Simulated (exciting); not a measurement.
# Core excitons at the Sr L₃ edge of SrHfO3

How far do the exchange and direct terms reshape the Sr L₃ edge of SrHfO3?

Program: exciting sodium. Level of theory: X-ray absorption, core-level Bethe-Salpeter equation, exchange and statically screened direct term, Tamm-Dancoff, all-electron LAPW+lo LDA. Results are calculated unless marked as measured.

## Step 1: Starting point

The structure is cubic, space group Pm-3m (No. 221). Conventional cell: a = 4.114 Å, b = 4.114 Å, c = 4.114 Å, α = 90.00°, β = 90.00°, γ = 90.00°. Nearest to Hf lie 6 O at 2.06 Å. Nearest to Sr lie 12 O at 2.91 Å. O has 2 Hf at 2.06 Å and 4 Sr at 2.91 Å nearest. Farther neighbours and most contacts between anions are not listed.

As a file:

```
Hf Sr O
1.0
     4.11380    0.00000    0.00000
     0.00000    4.11380    0.00000
     0.00000    0.00000    4.11380
Hf Sr O
1 1 3
Direct
  0.00000 0.00000 0.00000
  0.50000 0.50000 0.50000
  0.00000 0.00000 0.50000
  0.00000 0.50000 0.00000
  0.50000 0.00000 0.00000
```

Differences between curves are given as r.m.s. difference over r.m.s. height.

## Step 2: The self-consistent potential

The species files are the program's own, with muffin-tin radii set in the input.

Contents of input.xml:

```
<input>
  <title>SrHfO3</title>
  <structure speciespath="." autormt="false" epslat="1.0e-5">
    <crystal>
      <basevect>7.7739553301 0.0000000000 0.0000000000</basevect>
      <basevect>0.0000000000 7.7739553301 0.0000000000</basevect>
      <basevect>0.0000000000 0.0000000000 7.7739553301</basevect>
    </crystal>
    <species speciesfile="Hf.xml" rmt="2.186">
      <atom coord="0.0000000000 0.0000000000 0.0000000000"/>
    </species>
    <species speciesfile="Sr.xml" rmt="2.404">
      <atom coord="0.5000000000 0.5000000000 0.5000000000"/>
    </species>
    <species speciesfile="O.xml" rmt="1.585">
      <atom coord="0.0000000000 0.0000000000 0.5000000000"/>
      <atom coord="0.0000000000 0.5000000000 0.0000000000"/>
      <atom coord="0.5000000000 0.0000000000 0.0000000000"/>
    </species>
  </structure>
  <groundstate do="fromscratch" xctype="LDA_PW" ngridk="4 4 4" rgkmax="7" gmaxvr="14" nempty="8" swidth="0.001" maxscl="100" epsengy="1e-5"/>
</input>
```

Started as:

```sh
$ OMP_NUM_THREADS=1 mpirun -n 2 exciting
```

Numbers of over 12 decimals in the logs are rounded to 6 here.

Log:

```text
EXCITING SODIUM started
********************************************************************************
* Ground-state run starting from atomic densities                              *
********************************************************************************
+ Starting initialization                                                      +
[... lattice and species ...]
 Spin treatment                             :    spin-unpolarised
 Number of Bravais lattice symmetries       :      48
[...]
+ Self-consistent loop stopped                                                 +
 STATE.OUT is written
********************************************************************************
* Groundstate module stopped                                                   *
********************************************************************************
 Total time spent (seconds)                 :        98.86
- CAUTION! Warnings have been written in file WARNING.OUT !                    -
| EXCITING SODIUM stopped                                                      =
[key lines of the parts left out:]
Total energy                               :    -18489.84546235
Fermi energy                               :         0.28664818
```

Wall time 1.7 min (2 MPI ranks of Arm Neoverse V1, shared host).

The warnings file holds hints only, no warning.

The mesh shows a gap of 3.63 eV. Core levels (Dirac, from the valence top):

```tsv
atom	level	energy (eV)
Sr	2s1/2	-2146.2
Sr	2p1/2	-1954.0
Sr	2p3/2	-1885.8
Sr	3s1/2	-324.7
Sr	3p1/2	-254.9
Sr	3p3/2	-244.4
Sr	3d3/2	-121.4
Sr	3d5/2	-119.6
```

## Step 3: A richer basis for the empty states

Each species file gets more local orbitals, built from u and its energy derivative at 0.15 Ha and u at 0.9 Ha.

input.xml is that of step 2.

Contents of SPECIES.xml, added lines:

```
<lo l="L">  <!-- L = 0, 1, 2, and 3 from Cs on -->
  <wf matchingOrder="0" trialEnergy="0.1500" searchE="false"/>
  <wf matchingOrder="1" trialEnergy="0.1500" searchE="false"/>
  <wf matchingOrder="0" trialEnergy="0.9000" searchE="false"/>
</lo>
```

Started as:

```sh
$ OMP_NUM_THREADS=1 mpirun -n 2 exciting
```

Log:

```text
EXCITING SODIUM started
********************************************************************************
* Ground-state run starting from atomic densities                              *
********************************************************************************
+ Starting initialization                                                      +
[... lattice and species ...]
 Spin treatment                             :    spin-unpolarised
 Number of Bravais lattice symmetries       :      48
[...]
+ Self-consistent loop stopped                                                 +
 STATE.OUT is written
********************************************************************************
* Groundstate module stopped                                                   *
********************************************************************************
 Total time spent (seconds)                 :       101.36
- CAUTION! Warnings have been written in file WARNING.OUT !                    -
| EXCITING SODIUM stopped                                                      =
[key lines of the parts left out:]
Total energy                               :    -18489.84675822
Fermi energy                               :         0.28689727
```

It took 1.7 min on 2 MPI ranks.

Against the first ground state the total energy moves by -7 meV an atom and the gap by 0.00 eV.

## Step 4: Screening, kernels and BSE for Sr atom 2

The absorber has 12 O at 2.91 Å (cuboctahedral, site symmetry m-3m).

input.xml, as its differences from that of step 3:

```diff
@@ -20,3 +20,19 @@
   </structure>
-  <groundstate do="fromscratch" xctype="LDA_PW" ngridk="4 4 4" rgkmax="7" gmaxvr="14" nempty="8" swidth="0.001" maxscl="100" epsengy="1e-5"/>
+  <groundstate do="skip" xctype="LDA_PW" ngridk="4 4 4" rgkmax="7" gmaxvr="14" nempty="8" swidth="0.001" maxscl="100" epsengy="1e-5"/>
+  <xs xstype="BSE" ngridk="3 3 3" ngridq="3 3 3" vkloff="0.097 0.273 0.493" rgkmax="7" nempty="39" gqmax="3" lmaxapwwf="5" lmaxemat="3" broad="0.02536" tevout="true">
+    <energywindow intv="68.993 70.610" points="439"/>
+    <screening screentype="full" nempty="61"/>
+    <BSE xas="true" xasspecies="2" xasatom="1" xasedge="L3" bsetype="singlet" nstlxas="1 35"/>
+    <qpointset>
+      <qpoint>0 0 0</qpoint>
+    </qpointset>
+    <plan>
+      <doonly task="xsgeneigvec"/>
+      <doonly task="writepmatxs"/>
+      <doonly task="scrgeneigvec"/>
+      <doonly task="scrwritepmat"/>
+      <doonly task="screen"/>
+      <doonly task="scrcoulint"/>
+    </plan>
+  </xs>
 </input>
```

Contents of input.xml for the exchange start (cutoff and plan only):

```
  gqmax="2"
  <plan>
    <doonly task="exccoulint"/>
  </plan>
```

Contents of input.xml for the last start (plan only):

```
  <plan>
    <doonly task="bse"/>
  </plan>
```

Started as:

```sh
$ OMP_NUM_THREADS=1 mpirun -n 2 exciting
$ OMP_NUM_THREADS=1 mpirun -n 2 exciting
$ OMP_NUM_THREADS=2 exciting
```

Log:

```text
| EXCITING SODIUM started for task xsgeneigvec ( 301)                          =
One-shot GS runs for BSE calculations
One-shot GS runs for k+qmt/2 grids
Info(xsgeneigvec): Generating eigenvectors for Q-point      1
Info(xsgeneigvec): Generation of eigenvectors finished
| EXCITING SODIUM started for task writepmatxs ( 320)                          =
Info(writepmatxs): Momentum matrix elements finished
| EXCITING SODIUM started for task scrgeneigvec ( 401)                         =
One-shot GS runs for BSE calculations
One-shot GS runs for k+qmt/2 grids
[...]
Info(setup_bse_block): Setting up RR part of hamiltonian
Info(setup_bse_block): Singlet spin state
Info(bse): Diagonalizing RR Hamiltonian (TDA)
Info(bse): Invoking Lapack routine ZHEEVR
      3780 eigen solutions found in the interval:
         i1=       1 i2=    3780
Info(bse): Writing excition energies and oscillator strengths to text file.
Info(makespectrum_dist): Making spectrum using formula for coupling with time reversed AR basis.
Info(makespectrum_dist): Using formalism for vanishing momentum transfer.
Info(writederived): Writing quantities derived from the macroscopic dielectric function.
Info(bselauncher): Spectrum finished for iqmt=  1
Info(bselauncher): All done for BSE type singlet
```

It took 17 min on 2 MPI ranks.

Wall time by task: xsgeneigvec 20 s, writepmatxs 12 s, scrgeneigvec 16 s, scrwritepmat 6.3 s, screen 78 s, scrcoulint 3.5 min, exccoulint 10 min, bse 55 s.

The Sr L₃ spectrum of Sr atom 2 (energy from the Kohn–Sham onset, core level to the lowest empty state found on the meshes used, 1889.40 eV; the ground-state mesh sets it, and the shifted mesh has its lowest transition 0.34 eV above it; Im ε scaled to the maximum of the singlet run; cut below the end of the band set):

```tsv
E (eV)	Im ε
-6.5	0.02
-6.0	0.03
-5.5	0.03
-5.0	0.04
-4.5	0.05
-4.0	0.07
-3.5	0.11
-3.0	0.17
-2.5	0.31
-2.0	0.62
-1.5	0.99
-1.0	0.77
-0.5	0.43
0.0	0.28
0.5	0.20
1.0	0.15
1.5	0.13
2.0	0.11
2.5	0.10
3.0	0.09
3.5	0.08
4.0	0.07
4.5	0.06
5.0	0.05
5.5	0.04
6.0	0.04
6.5	0.04
7.0	0.04
7.5	0.04
8.0	0.05
8.5	0.05
9.0	0.06
9.5	0.07
10.0	0.08
10.5	0.09
11.0	0.10
11.5	0.11
12.0	0.11
12.5	0.09
13.0	0.08
13.5	0.08
14.0	0.07
14.5	0.07
15.0	0.08
15.5	0.09
16.0	0.11
16.5	0.13
17.0	0.13
17.5	0.13
18.0	0.11
18.5	0.10
19.0	0.09
19.5	0.08
20.0	0.07
20.5	0.06
21.0	0.06
21.5	0.07
22.0	0.07
22.5	0.07
```

Maxima (height): -1.4 eV (1.00) and 17.2 eV (0.14).

The Hamiltonian has 3780 rows. The lowest groups of eigenvalues and the brightest ones, on the scale above (the program counts from the shifted mesh's onset, 0.34 eV higher). Core spinors bring spin-forbidden partners, so dark means forbidden by spin or by symmetry, and the shifted mesh splits states that symmetry would keep together:

```tsv
energy (eV)	states within 10 meV	relative strength
-1.589	2	0.67
-1.577	4	0.77
-1.561	2	0.035
-1.326	2	0.66
-1.315	3	0.19
-1.304	3	1.00
-1.291	4	0.20
-0.194	4	0.083
```

## Step 5: Independent particles

input.xml, as its differences from that of step 4:

```diff
@@ -24,3 +24,3 @@
     <screening screentype="full" nempty="61"/>
-    <BSE xas="true" xasspecies="2" xasatom="1" xasedge="L3" bsetype="singlet" nstlxas="1 35"/>
+    <BSE xas="true" xasspecies="2" xasatom="1" xasedge="L3" bsetype="IP" nstlxas="1 35"/>
     <qpointset>
@@ -29,8 +29,3 @@
     <plan>
-      <doonly task="xsgeneigvec"/>
-      <doonly task="writepmatxs"/>
-      <doonly task="scrgeneigvec"/>
-      <doonly task="scrwritepmat"/>
-      <doonly task="screen"/>
-      <doonly task="scrcoulint"/>
+      <doonly task="bse"/>
     </plan>
```

Started as:

```sh
$ OMP_NUM_THREADS=2 exciting
```

Log:

```text
| EXCITING SODIUM started for task bse ( 445)                                  =
Info(bselauncher): Init time:    2.361234
Info(bselauncher): Setting up and diagonalizing BSE Hamiltonian.
Info(bselauncher): Using momentum transfer vectors from list :   1 to  1
Info(bselauncher): Distributing qmt-points over   1 processes.
Info(bselauncher): BSE type: IP
Info(bselauncher): Momentum transfer list index: iqmt=  1
Info(bselauncher): Momentum transfer: vqmtl=   0.000   0.000   0.000
Info(bse): Inspecting occupations...
Info(setranges_modxs): Number of non-reduced k-points:       27
[...]
highest unoccupied state:  62
  Opening gap with a scissor of:      0.000/H      0.000/eV
Info(select_transitions): Number of participating transitions:    3780
Info(bse): Selecting transitions...
Info(bse):bsegap (eV):  1889.745308
Info(bse): IP requested, nothing much to do
Info(bse): Writing excition energies and oscillator strengths to text file.
Info(makespectrum_dist): Making spectrum using formula for coupling with time reversed AR basis.
Info(makespectrum_dist): Using formalism for vanishing momentum transfer.
Info(writederived): Writing quantities derived from the macroscopic dielectric function.
Info(bselauncher): Spectrum finished for iqmt=  1
Info(bselauncher): All done for BSE type IP
```

Elapsed: 3 s, on 2 threads.

Maxima (height): 4.7 eV (0.45), 13.1 eV (0.13) and 20.0 eV (0.18). The spectrum differs from the singlet run by 104 % r.m.s. Moving the earlier curve by +5.8 eV leaves 48 %. The highest maximum lies at 4.7 eV (0.45), against -1.4 eV (1.00).

## Step 6: Exchange alone

input.xml, as its differences from that of step 5:

```diff
@@ -24,3 +24,3 @@
     <screening screentype="full" nempty="61"/>
-    <BSE xas="true" xasspecies="2" xasatom="1" xasedge="L3" bsetype="IP" nstlxas="1 35"/>
+    <BSE xas="true" xasspecies="2" xasatom="1" xasedge="L3" bsetype="RPA" nstlxas="1 35"/>
     <qpointset>
```

Started as:

```sh
$ OMP_NUM_THREADS=2 exciting
```

Log:

```text
| EXCITING SODIUM started for task bse ( 445)                                  =
Info(bselauncher): Init time:    2.350731
Info(bselauncher): Setting up and diagonalizing BSE Hamiltonian.
Info(bselauncher): Using momentum transfer vectors from list :   1 to  1
Info(bselauncher): Distributing qmt-points over   1 processes.
Info(bselauncher): BSE type: RPA
Info(bselauncher): Momentum transfer list index: iqmt=  1
Info(bselauncher): Momentum transfer: vqmtl=   0.000   0.000   0.000
Info(bse): Inspecting occupations...
Info(setranges_modxs): Number of non-reduced k-points:       27
[...]
Info(setup_bse_block): Setting up RR part of hamiltonian
Info(setup_bse_block): Using RPA approximation
Info(bse): Diagonalizing RR Hamiltonian (TDA)
Info(bse): Invoking Lapack routine ZHEEVR
      3780 eigen solutions found in the interval:
         i1=       1 i2=    3780
Info(bse): Writing excition energies and oscillator strengths to text file.
Info(makespectrum_dist): Making spectrum using formula for coupling with time reversed AR basis.
Info(makespectrum_dist): Using formalism for vanishing momentum transfer.
Info(writederived): Writing quantities derived from the macroscopic dielectric function.
Info(bselauncher): Spectrum finished for iqmt=  1
Info(bselauncher): All done for BSE type RPA
```

Elapsed: 58 s, on 2 threads.

Maxima (height): 4.8 eV (0.45), 13.1 eV (0.13) and 20.0 eV (0.18). The spectrum is that of the independent-particle run within 1 %.

## Step 7: A changed run

In this try the input is made faulty on purpose, to show what that does.

input.xml, as its differences from that of step 6:

```diff
@@ -21,6 +21,6 @@
   <groundstate do="skip" xctype="LDA_PW" ngridk="4 4 4" rgkmax="7" gmaxvr="14" nempty="8" swidth="0.001" maxscl="100" epsengy="1e-5"/>
-  <xs xstype="BSE" ngridk="3 3 3" ngridq="3 3 3" vkloff="0.097 0.273 0.493" rgkmax="7" nempty="39" gqmax="3" lmaxapwwf="5" lmaxemat="3" broad="0.02536" tevout="true">
+  <xs xstype="BSE" ngridk="3 3 3" ngridq="3 3 3" vkloff="0.097 0.273 0.493" rgkmax="7" nempty="5" gqmax="3" lmaxapwwf="5" lmaxemat="3" broad="0.02536" tevout="true">
     <energywindow intv="68.993 70.610" points="439"/>
     <screening screentype="full" nempty="61"/>
-    <BSE xas="true" xasspecies="2" xasatom="1" xasedge="L3" bsetype="RPA" nstlxas="1 35"/>
+    <BSE xas="true" xasspecies="2" xasatom="1" xasedge="L3" bsetype="singlet" nstlxas="1 1"/>
     <qpointset>
@@ -29,3 +29,4 @@
     <plan>
-      <doonly task="bse"/>
+      <doonly task="writepmatxs"/>
+      <doonly task="scrcoulint"/>
     </plan>
```

Contents of input.xml for the exchange start (cutoff and plan only):

```
  gqmax="2"
  <plan>
    <doonly task="exccoulint"/>
  </plan>
```

Contents of input.xml for the last start (plan only):

```
  <plan>
    <doonly task="bse"/>
  </plan>
```

Started as:

```sh
$ OMP_NUM_THREADS=1 mpirun -n 2 exciting
$ OMP_NUM_THREADS=1 mpirun -n 2 exciting
$ OMP_NUM_THREADS=2 exciting
```

Log:

```text
| EXCITING SODIUM started for task writepmatxs ( 320)                          =
Info(writepmatxs): Momentum matrix elements finished
| EXCITING SODIUM started for task scrcoulint ( 440)                           =
Info(scrcoulintlauncher): Setting up screened Coulomb interaction matrix W.
Info(scrcoulintlauncher): Using momentum transfer vectors from list :   1 to  1
Info(scrcoulintlauncher): Calculating screened Coulomb interaction matrix W
Info(scrcoulintlauncher): Momentum transfer list index: iqmt=  1
[...]
Info(setup_bse_block): Setting up RR part of hamiltonian
Info(setup_bse_block): Singlet spin state
Info(bse): Diagonalizing RR Hamiltonian (TDA)
Info(bse): Invoking Lapack routine ZHEEVR
       108 eigen solutions found in the interval:
         i1=       1 i2=     108
Info(bse): Writing excition energies and oscillator strengths to text file.
Info(makespectrum_dist): Making spectrum using formula for coupling with time reversed AR basis.
Info(makespectrum_dist): Using formalism for vanishing momentum transfer.
Info(writederived): Writing quantities derived from the macroscopic dielectric function.
Info(bselauncher): Spectrum finished for iqmt=  1
Info(bselauncher): All done for BSE type singlet
```

The job ended after 1.8 min (2 MPI ranks).

The input has a fault: far too few conduction bands in the BSE. Against the singlet run the r.m.s. difference is 99 %. The highest maximum lies at 1.6 eV (0.02), against -1.4 eV (1.00). The first bright state moves from -1.59 to -0.38 eV. Transitions to the missing bands are absent and can't mix into the lines that are left.

```tsv
E (eV)	first run	this run
-6.0	0.03	0.00
-5.0	0.04	0.00
-4.0	0.07	0.00
-3.0	0.17	0.00
-2.0	0.62	0.00
-1.0	0.77	0.00
0.0	0.28	0.01
1.0	0.15	0.01
2.0	0.11	0.01
3.0	0.09	0.00
4.0	0.07	0.00
5.0	0.05	0.00
6.0	0.04	0.00
7.0	0.04	0.00
8.0	0.05	0.00
9.0	0.06	0.00
10.0	0.08	0.00
11.0	0.10	0.00
12.0	0.11	0.00
13.0	0.08	0.00
14.0	0.07	0.00
15.0	0.08	0.00
16.0	0.11	0.00
17.0	0.13	0.00
18.0	0.11	0.00
19.0	0.09	0.00
20.0	0.07	0.00
21.0	0.06	0.00
22.0	0.07	0.00
```

[end of part 1 of 2]

[Banner, clock and machine lines of the logs are left out without a mark of their own.]

[Logs are printed without paths, hosts, clocks, repeated set-up lines and the standing remarks that a program may print on its own settings, such as how far it seeks lower states.]

[Hosts, paths, dates, database ids (printed as entryN), source tags and the programs' standing remarks are cut or masked in the printed files.]
